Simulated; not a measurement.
# Bands by layer and vacuum level of the (211) face of bcc Li (12-atom slab)

Wanted: the bands by layer, the work function or ionisation potential, and valence spectra of the (211) face of bcc Li (12-atom slab).

Main program and level: unnamed code; DFT, PBEsol, plane-wave PAW, default files, scalar-relativistic.

### Step 1. Starting point

The structure is cubic, space group Im-3m (No. 229). Conventional cell: a = 3.509 Å, b = 3.509 Å, c = 3.509 Å, α = 90.00°, β = 90.00°, γ = 90.00°. Li has 8 Li at 3.04 Å nearest.

### Step 2. The crystal that the slab is cut from

The crystal itself, as given and without relaxation, is the reference for what the surface changes.

Contents of input.yaml:

```yaml
crystal:
  lattice:
    - [-1.75465, 1.75465, 1.75465]
    - [1.75465, -1.75465, 1.75465]
    - [1.75465, 1.75465, -1.75465]
  atoms:
    - { symbol: Li, position: [0.0, 0.0, 0.0] }
kpoints:
  mp_grid: { grid: [16, 16, 16] }
scf:
  occupations: { method: fermi_dirac, width: 0.05 }
  n_extra_bands: 12
hamiltonian:
  xc: pbesol
  pseudopotentials: { kind: paw }
output:
  forces: true
  stress: true
  efg: { contact_densities: true }
  dos:
    projected: true
    de: 0.05
    e_range: [-30, 12]
    nscf_kmesh: { grid: [22, 22, 22] }
```

Run with:

```bash
> dft run input.yaml --threads 4 --pin off --max-ram 10240MiB --backend cpu --events-out ev --progress --plain --runs-dir out
```

Numbers of over 12 decimals in the logs are rounded to 6 here.

The log of the run:

```text
scf.n_extra_bands = 12 over 2 filled bands (N_el = 3.0): the run solves 14 bands
Engine: dft, aarch64-unknown-linux-gnu
Pseudopotentials: kind: paw
Pseudopotential: Li, paw, valence charge 3, recommended cutoff 420 eV (normal), Li.paw
Functional definition: PBEsol
  exchange = pbesol_x
  correlation = pbesol_c
Crystal: 1 atoms, lattice volume = 21.609 Å³
Basis set: ecut = 420 eV, 429 PW (Γ), exchange–correlation on 48×48×48 points (8 copies of the dense FFT grid, shifted against one another)
Bands: 14, of which v1, the nominal top of the filled ones, is band 2 counted from 1 (1 counted from 0)
Symmetry: 48 space group operations
Space group: Im-3m (ITA 229), of the structure as read, at distance tolerance 2.8e-5 Å
k-points: 145 of 4096
Non-local potential: Li, projectors of the file, l = 0: 3, l = 1: 2, l = 2: 1
PAW form: soft (Blöchl's): semilocal exchange-correlation on the pseudo side does not see the compensation charge
PAW one-centre angular grid: Li, 110 points (default); XC on 64 Gauss nodes
Initial density: superposition of atomic densities (neutral atoms: chi_scale 0, normalization atom), corrected by the library's trained network
Initial wavefunctions: pseudopotential atomic-orbital guess
Functional: x = pbesol(κ = 0.804, μ = 0.123457), c = pbesol(β = 0.046)
SCF iter   1: F=—  HF=-202.996991 eV  |F-HF|=—  |Δ(HF+E_count)|=         —  Δρ=1.40e-3  dr2=1.27e-4  ethr=1.77e-3  ⟨swp⟩=4.5  Hψ=9878  notcnv=0  defer=413
preconditioner: auto → none  [metal: Δε(μ)=0.036 eV  Ē_g=21.195 eV  σ=0.050 eV  W_gap=0.18  n_scr=0 (ndim 8)  ℏωp=8.0 eV  f_vac=0.000  D(μ)=0.55/eV (n_scr^D=0)]
SCF iter   2: F=—  HF=-202.996508 eV  |F-HF|=—  |Δ(HF+E_count)|=   4.83e-4  Δρ=5.38e-4  dr2=1.80e-5  ethr=4.23e-6  ⟨swp⟩=2.0  Hψ=3371  notcnv=0  defer=668
SCF iter   3: F=—  HF=-202.996425 eV  |F-HF|=—  |Δ(HF+E_count)|=   8.33e-5  Δρ=1.89e-5  dr2=4.56e-8  ethr=6.00e-7  ⟨swp⟩=2.0  Hψ=1391  notcnv=0  defer=668
iter 4 did not close the SCF: its close was put off for the readings that it lacked (scf_convergence_deferred on its scf_iter line)
SCF iter   4: F=-202.996425 eV  HF=-202.996425 eV  |F-HF|=7.14e-10  |Δ(HF+E_count)|=   4.23e-7  Δρ=1.63e-6  dr2=3.34e-10  ethr=1.52e-9  ⟨swp⟩=2.0  Hψ=1392  notcnv=0  defer=668
iter 5 did not close the SCF: its close was put off for the readings that it lacked (scf_convergence_deferred on its scf_iter line)
SCF iter   5: F=-202.996425 eV  HF=-202.996425 eV  |F-HF|=5.68e-14  |Δ(HF+E_count)|=  7.53e-10  Δρ=2.59e-8  dr2=4.35e-14  ethr=1.11e-11  ⟨swp⟩=2.4  Hψ=1398  notcnv=0  defer=668
SCF iter   6: F=-202.996425 eV  HF=-202.996425 eV  |F-HF|=0.00e0  |Δ(HF+E_count)|=  5.68e-14  Δρ=7.65e-10  dr2=4.52e-17  ethr=1.00e-12  ⟨swp⟩=5.2  Hψ=8731  notcnv=0
SCF 1 converged in 6 iterations: F = -202.996425 eV  dr2 = 4.52e-17
  greatest PAW one-centre occupation: 0.999 electrons in one spin orbital (limit 2), on the Li atom at site 0 (counted from 0), in its partial waves of l = 0
NSCF: frozen V_eff on 328 k-points
SCF converged after 6 iterations
Free energy (F): -202.996425 eV
Harris-Foulkes:  -202.996425 eV  (|F-HF|=0.00e0)
Internal energy: -202.992116 eV  (E = F + TS)
E sigma→0 (E₀):  -202.994270 eV
Entropy (-TS):   -0.004309 eV (-4.309 meV/atom)
Fermi energy:    0.816696 eV
--- Per-component energies (eV) ---
  E_band       = -90.946376
  E_kinetic    = 20.952148
  E_local      = -133.908361  (includes V_loc(G=0)·N_el)
  E_nonlocal   = -33.222638
  E_hartree    = 39.754239
  E_xc         = -9.785655
  E_vxc        = -12.665770  (∫ρ·V_xc dr)
  E_paw        = -19.584264  (= ΣΔE_a)
  E_vpaw       = -11.610244  (= ΣTr[D̂ρ^β])
  E_aug_tail   = 0.000010  (compensation charges beyond the density's cutoff)
  E_ewald      = -67.197595
  E_smearing   = -0.004309  (= −TS)
  E_closure    = -0.000000  (closes the sum)
  Σ components = -202.996425   (vs F -202.996425, Δ=0.00e0)
--- Forces (eV/Å), atoms counted from 1 ---
  atom   1  Li     0.00000000     0.00000000    -0.00000000
  max |Σ_I F_I| component: 1.62e-32 eV/Å
--- Stress (GPa, compression-positive) ---
       -0.798606      -0.000000       0.000000
       -0.000000      -0.798606       0.000000
        0.000000      -0.000000      -0.798606
  P = ⅓ Tr σ = -0.7986 GPa (-7.986 kbar)
--- PAW observables at the nuclei: V_zz in 10²¹ V/m², potentials from the cell's mean, atoms counted from 1 ---
  atom   1  Li V_zz =    +0.000000   η = 0.0000   by run symmetry: forbidden
            electrostatic potential = -160.576647 V   contact ρ = 93.249284 e/Å³
--- Band table (eV; the first three rows and the last of 145) ---
  k-point 0: bands = [-45.2243, -2.6561, 14.8472, 14.8472, 14.8472, 19.3810, ... 8 higher]
  k-point 1: bands = [-45.2237, -2.5838, 14.3582, 14.4831, 14.7227, 18.2998, ... 8 higher]
  k-point 2: bands = [-45.2219, -2.3670, 12.9429, 13.7092, 14.3698, 17.2906, ... 8 higher]
  k-point 144: bands = [-45.1976, 6.1318, 6.1318, 6.1318, 8.3111, 8.3111, ... 8 higher]
```

The job ended after 1.5 s (4 threads of Arm Neoverse V1, shared host; peak memory 0.3 GiB).

Reading the cycles: dr2 is the Hartree energy of the density residual (eV), the measure of convergence; HF is the Harris–Foulkes estimate of the energy, which meets the free energy F at convergence.

This step gave:

```
free energy                                    : -202.9964 eV
energy at zero smearing                        : -202.9943 eV
smearing term TS                               : 0.004309 eV
Fermi energy                                   : 0.8167 eV
symmetry operations                            : 48
pressure                                       : -0.7986 GPa
zero of energy                                 : Fermi level
share of occupied states in no projected shell : 0.0882 of the occupied states in the window
DOS at the Fermi level                         : 0.485 states/eV/cell
```

The spectra weight each projected shell by its atomic cross section (Dirac–Hartree–Slater) and angular factor, for unpolarised light with the analyser at 60° from the beam. Broadening, on top of any smearing of the DOS itself: a Gaussian of 0.1 eV and a Lorentzian of 0.05 eV plus 0.05 times the binding energy (full widths), Fermi edge at 300 K. Curves are cut 10 eV under the photon energy, above any shell that the free atom's threshold puts out of reach, or at the lower edge of the window: 5 eV at 21.2 eV, 5 eV at 150 eV, 5 eV at 1486.7 eV, 5 eV at 2150 eV and 5 eV at 5414.7 eV. Dipole terms alone, which is rough above 3 keV; no background, satellites or final-state effects.

Share of each shell in the spectrum's area (%), by photon energy:

| shell | 21.2 eV | 150 eV | 1486.7 eV | 2150 eV | 5414.7 eV |
| --- | --- | --- | --- | --- | --- |
| Li 2s | 98.5 | 99.7 | 100.0 | 100.0 | 100.0 |

At the Fermi level the DOS is 0.48 states/eV a cell.

### Step 3. Relaxation

System of this step: Li. The cell holds 12 atoms: 12 Li. Its edges and angles: a = 5.820 Å, b = 7.847 Å, c = 28.759 Å, α = 90.0°, β = 90.0°, γ = 160.7°. It derives from Li. How the cell was made: stoichiometric; both faces alike. Regions: L1, 1 atom (1 Li); L2, 1 atom (1 Li); L3, 1 atom (1 Li); mid, 2 atoms (2 Li); rest, 7 atoms (7 Li). Vacuum lies along c.

Levels and vacuum steps follow bond lengths, so the atoms are relaxed first. 4 atoms are held to stand for the bulk.

Contents of input.yaml:

```yaml
crystal:
  lattice:
    - [5.8195156884, 0.0, 0.0]
    - [-7.4066563307, 2.5917898158, 0.0]
    - [0.0, 0.0, 28.759322983]
  atoms:
    - { symbol: Li, position: [0.083333333, 0.083333333, 0.773986335] }
    - { symbol: Li, position: [0.75, 0.25, 0.724170637] }
    - { symbol: Li, position: [0.416666667, 0.416666667, 0.67435494] }
    - { symbol: Li, position: [0.083333333, 0.583333333, 0.624539243] }
    - { symbol: Li, position: [0.75, 0.75, 0.574723546] }
    - { symbol: Li, position: [0.416666667, 0.916666667, 0.524907849] }
    - { symbol: Li, position: [0.083333333, 0.083333333, 0.475092151] }
    - { symbol: Li, position: [0.75, 0.25, 0.425276454] }
    - { symbol: Li, position: [0.416666667, 0.416666667, 0.375460757] }
    - { symbol: Li, position: [0.083333333, 0.583333333, 0.32564506] }
    - { symbol: Li, position: [0.75, 0.75, 0.275829363] }
    - { symbol: Li, position: [0.416666667, 0.916666667, 0.226013665] }
kpoints:
  mp_grid: { grid: [16, 16, 1] }
scf:
  occupations: { method: fermi_dirac, width: 0.05 }
  n_extra_bands: 11
hamiltonian:
  xc: pbesol
  pseudopotentials: { kind: paw }
output:
  forces: true
  write_potential: true
  volumetric_format: []
relax:
  f_tol: 0.03
  max_steps: 45
  constraints: [{ sites: [4, 5, 6, 7] }]
```

The log of the run:

```text
basis.fft_grid_basis auto: the FFT boxes are laid along the combinations [[1, 1, 0], [-2, -1, 0], [0, 0, 1]] of the cell's own vectors, 3.039, 4.963 and 28.759 Å long. The dense box has 24×36×200 points. Along the cell's own vectors, as sized, it would have 40×54×200, 2.50 times as many. basis.fft_grid_basis: typed keeps the cell's own vectors: state it where this run's energies or levels are differenced outside the  [...]
[...]
Crystal: 12 atoms, lattice volume = 433.776 Å³
Basis set: ecut = 420 eV, 8475 PW (Γ), FFT grids on a1+a2, −2a1−a2, a3, exchange–correlation on 48×72×400 points (8 copies of the dense FFT grid, shifted against one another)
Bands: 29, of which v1, the nominal top of the filled ones, is band 18 counted from 1 (17 counted from 0)
Symmetry: 4 space group operations
[...]
k-points: 81 of 256
[...]
SCF iter   1: F=—  HF=-2434.906646 eV  |F-HF|=—  |Δ(HF+E_count)|=         —  Δρ=1.31e-3  dr2=2.91e-2  ethr=1.77e-3  ⟨swp⟩=8.8  Hψ=14799  notcnv=0  defer=18
[...]
SCF iter   6: F=-2434.899937 eV  HF=-2434.899937 eV  |F-HF|=3.26e-8  |Δ(HF+E_count)|=   3.50e-7  Δρ=1.82e-6  dr2=6.37e-8  ethr=4.23e-9  ⟨swp⟩=7.0  Hψ=12360  notcnv=0
SCF 1 converged in 6 iterations: F = -2434.899937 eV  dr2 = 6.37e-8
[...]
relax step   1: F+E_penalty+E_count = -2434.89993725 eV  Δ(F+E_penalty+E_count) = +0.000e0 eV  max|allowed force component| = 1.173e-1 eV/Å  Δτ_max = 0.0000 Å  (6 SCF iters, dr2 threshold 2.25e-5 eV, accepted)
[...]
iter 1 solved again at ethr=7.81e-4 eV; its pass at ethr=3.10e-3 eV (dr2=2.81e-1 eV) is discarded
[...]
SCF iter   6: F=-2434.941479 eV  HF=-2434.941479 eV  |F-HF|=1.10e-8  |Δ(HF+E_count)|=   3.37e-7  Δρ=1.65e-6  dr2=4.08e-8  ethr=2.78e-10  ⟨swp⟩=8.5  Hψ=10766  notcnv=0
SCF 2 converged in 6 iterations: F = -2434.941479 eV  dr2 = 4.08e-8
[...]
relax step   2: F+E_penalty+E_count = -2434.94147928 eV  Δ(F+E_penalty+E_count) = -4.154e-2 eV  max|allowed force component| = 4.081e-2 eV/Å  Δτ_max = 0.1914 Å  (6 SCF iters, accepted)
[...]
SCF iter   6: F=-2434.952601 eV  HF=-2434.952601 eV  |F-HF|=5.05e-9  |Δ(HF+E_count)|=   2.22e-7  Δρ=1.62e-6  dr2=3.35e-8  ethr=2.78e-10  ⟨swp⟩=8.3  Hψ=10790  notcnv=0
SCF 3 converged in 6 iterations: F = -2434.952601 eV  dr2 = 3.35e-8
relax step   3: F+E_penalty+E_count = -2434.95260111 eV  Δ(F+E_penalty+E_count) = -1.112e-2 eV  max|allowed force component| = 2.183e-2 eV/Å  Δτ_max = 0.1960 Å  (6 SCF iters, accepted)
[...]
relax step   4: F+E_penalty+E_count = -2434.95510416 eV  Δ(F+E_penalty+E_count) = -2.503e-3 eV  max|allowed force component| = 7.789e-3 eV/Å  Δτ_max = 0.0602 Å  (6 SCF iters, accepted)
[...]
relax step   5: F+E_penalty+E_count = -2434.95644481 eV  Δ(F+E_penalty+E_count) = -1.341e-3 eV  max|allowed force component| = 4.077e-3 eV/Å  Δτ_max = 0.0627 Å  (6 SCF iters, accepted)
SCF iter   1: F=—  HF=-2434.957444 eV  |F-HF|=—  |Δ(HF+E_count)|=         —  Δρ=5.93e-4  dr2=5.07e-3  ethr=7.12e-5  ⟨swp⟩=5.2  Hψ=7641  notcnv=0  defer=151
[...]
SCF iter   5: F=-2434.957364 eV  HF=-2434.957364 eV  |F-HF|=2.10e-10  |Δ(HF+E_count)|=   8.65e-8  Δρ=1.18e-6  dr2=2.74e-8  ethr=2.78e-10  ⟨swp⟩=8.1  Hψ=10582  notcnv=0
SCF 6 converged in 5 iterations: F = -2434.957364 eV  dr2 = 2.74e-8
  Residual-converged pass: ⟨swp⟩=1.0  Hψ=2674  notcnv=0  max |occ|·‖R‖ = 7.1e-9 eV (tolerance 1.0e-8 eV)  dr2=2.74e-8  dr2_onsite=7.15e-11  max |Δocc| = 3.4e-11
relax step   6: F+E_penalty+E_count = -2434.95736421 eV  Δ(F+E_penalty+E_count) = -9.194e-4 eV  max|allowed force component| = 5.524e-3 eV/Å  Δτ_max = 0.0973 Å  (5 SCF iters, accepted)
NSCF: frozen V_eff on 81 k-points
the band table was solved once a step of the walk had ended and its energy, with any forces and stress, was formed, with the checks that follow a solve (15339 applications of the Hamiltonian). They found nothing against the state; the energy, forces and stress were not computed again (output.eigenvalues in the input reference)
WARN: The output density's exchange-correlation potential varies sharply where the density is thin. Do not read a vacuum level from v_tot or v_xc, or from such a field of the output density. On a cell that repeats whose density bears no net charge and no dipole along the vacuum's axis use v_es (v_loc + v_h of the components); under efield.dipole_correction with no amplitude use v_es + v_field, which holds any externa [...]
SCF converged after 5 iterations
Free energy (F): -2434.957364 eV
[...]
Internal energy: -2434.910795 eV  (E = F + TS)
E sigma→0 (E₀):  -2434.934080 eV
Entropy (-TS):   -0.046569 eV (-3.881 meV/atom)
Fermi energy:    -0.639834 eV
[...]
--- Forces (eV/Å), atoms counted from 1 ---
  atom   1  Li     0.00041676    -0.00068057    -0.00552360
  atom   2  Li    -0.00047584     0.00077704     0.00293389
  atom   3  Li     0.00099603    -0.00162651    -0.00108338
  atom   4  Li    -0.00036311     0.00059296    -0.00302577
  atom   5  Li    -0.00100821     0.00164640    -0.05271575
  atom   6  Li     0.00033236    -0.00054275    -0.03305713
  atom   7  Li    -0.00033236     0.00054275     0.03305713
  atom   8  Li     0.00100821    -0.00164640     0.05271575
  atom   9  Li     0.00036311    -0.00059296     0.00302577
  atom  10  Li    -0.00099603     0.00162651     0.00108338
  atom  11  Li     0.00047584    -0.00077704    -0.00293389
  atom  12  Li    -0.00041676     0.00068057     0.00552360
  max |Σ_I F_I| component: 2.60e-18 eV/Å
--- Band table (eV; the first three rows and the last of 81) ---
  k-point 0: bands = [... 14 lower, -3.4524, -2.8731, -2.1504, -1.3741, -0.5895, -0.3853, -0.1450, 0.2174, ... 7 higher]
  k-point 1: bands = [... 14 lower, -3.3865, -2.8068, -2.0830, -1.3044, -0.5191, -0.4421, -0.2079, 0.2576, ... 7 higher]
  k-point 2: bands = [... 14 lower, -3.1886, -2.6083, -1.8815, -1.0965, -0.5661, -0.3425, -0.3082, 0.1437, ... 7 higher]
  k-point 80: bands = [... 14 lower, -2.7351, -2.7351, -2.3082, -2.3082, -1.7287, -1.7287, -1.0334, -1.0334, ... 7 higher]
--- Relaxed structure (6 steps of the walk, 6 accepted, 0 SCFs on fresh bases) ---
  F+E_penalty+E_count = -2434.95736421 eV   max|allowed force component| = 5.524e-3 eV/Å
  atoms:
    - { symbol: Li, position: [0.049057, 0.049057, 0.761758] }
    - { symbol: Li, position: [0.631346, 0.131346, 0.717531] }
    - { symbol: Li, position: [0.398331, 0.398331, 0.669747] }
    - { symbol: Li, position: [0.050726, 0.550726, 0.622114] }
    - { symbol: Li, position: [0.750000, 0.750000, 0.574724] }
    - { symbol: Li, position: [0.416667, 0.916667, 0.524908] }
    - { symbol: Li, position: [0.083333, 0.083333, 0.475092] }
    - { symbol: Li, position: [0.75, 0.250000, 0.425276] }
    - { symbol: Li, position: [0.449274, 0.449274, 0.377886] }
    - { symbol: Li, position: [0.101669, 0.601669, 0.330253] }
    - { symbol: Li, position: [0.868654, 0.868654, 0.282469] }
    - { symbol: Li, position: [0.450943, 0.950943, 0.238242] }
```

The job ended after 83 s (4 threads; peak memory 1.2 GiB; 5.5 min of CPU time).

The steps of the relaxation:

| step | energy less that of the first step (eV) | largest force component (eV/Å) |
| --- | --- | --- |
| 1 | 0.0000 | 0.1173 |
| 2 | -0.0415 | 0.0408 |
| 3 | -0.0527 | 0.0218 |
| 4 | -0.0552 | 0.0078 |
| 5 | -0.0565 | 0.0041 |
| 6 | -0.0574 | 0.0055 |

The run keeps the 4 symmetry operations that it works with, so distortions that break them were not tested.

The atoms that moved most (Å):

| atom | dx | dy | dz | length |
| --- | --- | --- | --- | --- |
| Li11 | -0.188 | 0.308 | 0.191 | 0.408 |
| Li2 | 0.188 | -0.308 | -0.191 | 0.408 |
| Li12 | -0.054 | 0.089 | 0.352 | 0.367 |
| Li1 | 0.054 | -0.089 | -0.352 | 0.367 |
| Li10 | -0.029 | 0.048 | 0.133 | 0.144 |
| Li3 | 0.029 | -0.048 | -0.133 | 0.144 |
| Li9 | -0.052 | 0.085 | 0.070 | 0.121 |
| Li4 | 0.052 | -0.085 | -0.070 | 0.121 |

This step gave:

- free energy: -2434.9574 eV
- energy at zero smearing: -2434.9341 eV
- smearing term TS: 0.04657 eV
- Fermi energy: -0.6398 eV
- symmetry operations: 4
- work function, upper face: 3.008 eV
- work function, lower face: 3.008 eV

The relaxation ends 4.8 meV an atom lower, with a largest force component of 0.0055 eV/Å on the free atoms.

(Part 1 of 3 ends here.)

[Logs are printed without paths, hosts, clocks, repeated set-up lines and the standing remarks that a program may print on its own settings, such as how far it seeks lower states.]

[Hosts, paths, dates, database ids (printed as entryN), source tags and the programs' standing remarks are cut or masked in the printed files.]

[Maps of the electrostatic potential energy from the program leave out the sawtooth potential of an applied field or a dipole correction, so their vacuum need not be flat; work functions include it.]
